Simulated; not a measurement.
# Elastic response of BPO4 (I-4) (96 atoms): runs compared

How stiff is BPO4 (I-4) (96 atoms), and how do its levels respond to strain?

Computed with an electronic-structure code: Kohn-Sham DFT, LDA, PAW (set soft_2), plane waves.

The database entry behind the starting cell is an old determination (1934), so it need not match the best structure at ambient conditions.

### Step 1. The cell as built

The cell holds 96 atoms: 16 B, 16 P and 64 O. Its edges and angles: a = 8.664 Å, b = 8.664 Å, c = 13.280 Å, α = 90.0°, β = 90.0°, γ = 90.0°. It derives from BPO4 (I-4), repeated 2×2×2. BPO4, space group I-4, structure from the Crystallography Open Database, 2 x 2 x 2 conventional cells; every coordinate displaced by a Gaussian of 0.01 Å.

What the set-up can't give: The Brillouin zone is sampled at Γ only.

### Step 2. The reference run

The reference is a single point at the end of the relaxation.

Every strained cell starts from the geometry of this run, and its atoms are relaxed with the cell held.

Its input, with most atom lines left out:

```yaml
crystal:
  lattice:
    - [8.63638, -3.0e-05, 3.0e-05]
    - [-3.0e-05, 8.63639, -8.0e-05]
    - [5.0e-05, -0.00012, 13.24075]
  atoms:
    - { symbol: B, position: [0.0002, 0.25017, 0.12495] }
    - { symbol: B, position: [0.25019, 0.00017, 0.37495] }
    - { symbol: P, position: [0.0002, 0.00017, 0.99994] }
    - { symbol: P, position: [0.2502, 0.25016, 0.24994] }
    - { symbol: O, position: [0.07061, 0.13001, 0.06347] }
    - { symbol: O, position: [0.42979, 0.37034, 0.06349] }
    - { symbol: O, position: [0.13002, 0.42975, 0.43641] }
    [... atom lines 8 to 96 left out ...]
kpoints:
  mp_grid: { grid: [1, 1, 1] }
hamiltonian:
  xc: lda
scf:
  occupations: { method: fixed }
output:
  forces: true
  stress: true
  populations: intrinsic
  dos:
    method: { smearing: { sigma: 0.08 } }
    de: 0.1
    projected: { site_lists: { B: [B], O: [O], P: [P] } }
  eigenvalues: true
  write_density: true
  write_potential: true
  volumetric_format: npy
```

| Property | Result |
| --- | --- |
| free energy per atom | -516.8435 eV/atom |
| r.m.s. force component | 0.00141 eV/Å |
| pressure | -0.01655 GPa |

Filled and empty levels are parted by 7.44 eV at Γ alone; the mesh holds the band edges only if they fold onto it, so the gap at this level can be narrower or closed, while local or semilocal functionals tend to narrow gaps against experiment.

### Step 3. The runs

Each row is one run, on 4 threads of Intel Xeon Platinum 8488C (Sapphire Rapids), shared host. The free energy is the program's total, comparable only between runs with the same functional, potentials and atoms.

| run | atoms | outcome | ionic steps, all passes | free energy (eV) | time | host memory (GiB) |
| --- | --- | --- | --- | --- | --- | --- |
| Single point at the start | 96 | converged | - | -49615.635 | 4.2 s | 1.1 |
| Cell and atoms relaxed | 96 | converged | 8 | -49616.979 | 32 s | 1.1 |
| Single point at the relaxed geometry | 96 | converged | - | -49616.979 | 8.9 s | 1.2 |
| Volume -3 % | 96 | converged | 4 | -49616.770 | 21 s | 1.2 |
| Volume +3 % | 96 | converged | 4 | -49616.821 | 22 s | 1.3 |
| Volume -6 % | 96 | converged | 4 | -49616.216 | 21 s | 1.2 |
| Volume +6 % | 96 | converged | 4 | -49616.330 | 24 s | 1.3 |
| Volume -10 % | 96 | converged | 4 | -49614.705 | 23 s | 1.2 |
| Stretched by 1 % along x | 96 | converged | 3 | -49616.943 | 19 s | 1.2 |
| Compressed by 1 % along x | 96 | converged | 3 | -49616.930 | 18 s | 1.2 |
| Sheared by 2 % in xy | 96 | converged | 4 | -49616.910 | 21 s | 1.2 |

In some runs the program notes that the atoms just miss a symmetry operation and the SCF threshold is loose for the stress.

### Step 4. Pressure against volume

Atoms are relaxed at each volume, in the scaled cell.

| volume change (%) | volume (Å³/atom) | energy change (meV/atom) | pressure (GPa) | largest move on relaxing (Å) | bonds | gap (eV) |
| --- | --- | --- | --- | --- | --- | --- |
| -10 | 9.259 | 23.68 | 8.02 | 0.10 | 128 | 7.82 |
| -6 | 9.670 | 7.94 | 4.09 | 0.06 | 128 | 7.65 |
| -3 | 9.979 | 2.17 | 1.90 | 0.03 | 128 | 7.55 |
| +0 | 10.287 | 0.00 | -0.02 | - | 128 | 7.44 |
| +3 | 10.596 | 1.65 | -1.80 | 0.03 | 128 | 7.31 |
| +6 | 10.905 | 6.75 | -3.40 | 0.06 | 128 | 7.18 |

### Step 5. Uniaxial strain and shear

Stress (GPa, compression positive) less that of the relaxed cell, atoms relaxed:

| strain | xx | yy | zz | xy | energy change (meV/atom) |
| --- | --- | --- | --- | --- | --- |
| stretched by 1 % along x | -1.473 | 0.407 | -0.432 | 0.012 | 0.37 |
| compressed by 1 % along x | 1.484 | -0.388 | 0.472 | -0.018 | 0.51 |
| sheared by 2 % in xy | -0.005 | -0.001 | 0.027 | -1.169 | 0.71 |

### Step 6. Findings

The bulk modulus, from the slope of pressure against ln V over the three points nearest the relaxed volume, is 61.6 GPa; a quadratic over all points gives a pressure derivative of about 4.2. The gap goes from 7.82 eV at the smallest volume to 7.18 eV at the largest, -3.9 eV per unit of ln V by a straight line, on the run's k-points. In the Cartesian axes of the cell, finite differences give C11 = 148, C12 = -39.7, C13 = 45.2 and C66 = 58.4 GPa (the shear of 2 % is the engineering strain, εxy = 0.01).

Caveats: Strains are finite and relaxations stop at the force tolerance of the input, which can leave moduli too stiff; they are those of a static cell at zero temperature. Volumes are changed with the cell's shape held, so in an anisotropic solid the modulus lies over the one under free hydrostatic load. The program notes that the SCF threshold of the relaxations is loose for the stress.

The DFT runs together took 3.6 min of wall time.

[Logs are printed without paths, hosts, clocks, repeated set-up lines and the standing remarks that a program may print on its own settings, such as how far it seeks lower states.]

[Hosts, paths, dates, database ids (printed as entryN), source tags and the programs' standing remarks are cut or masked in the printed files.]
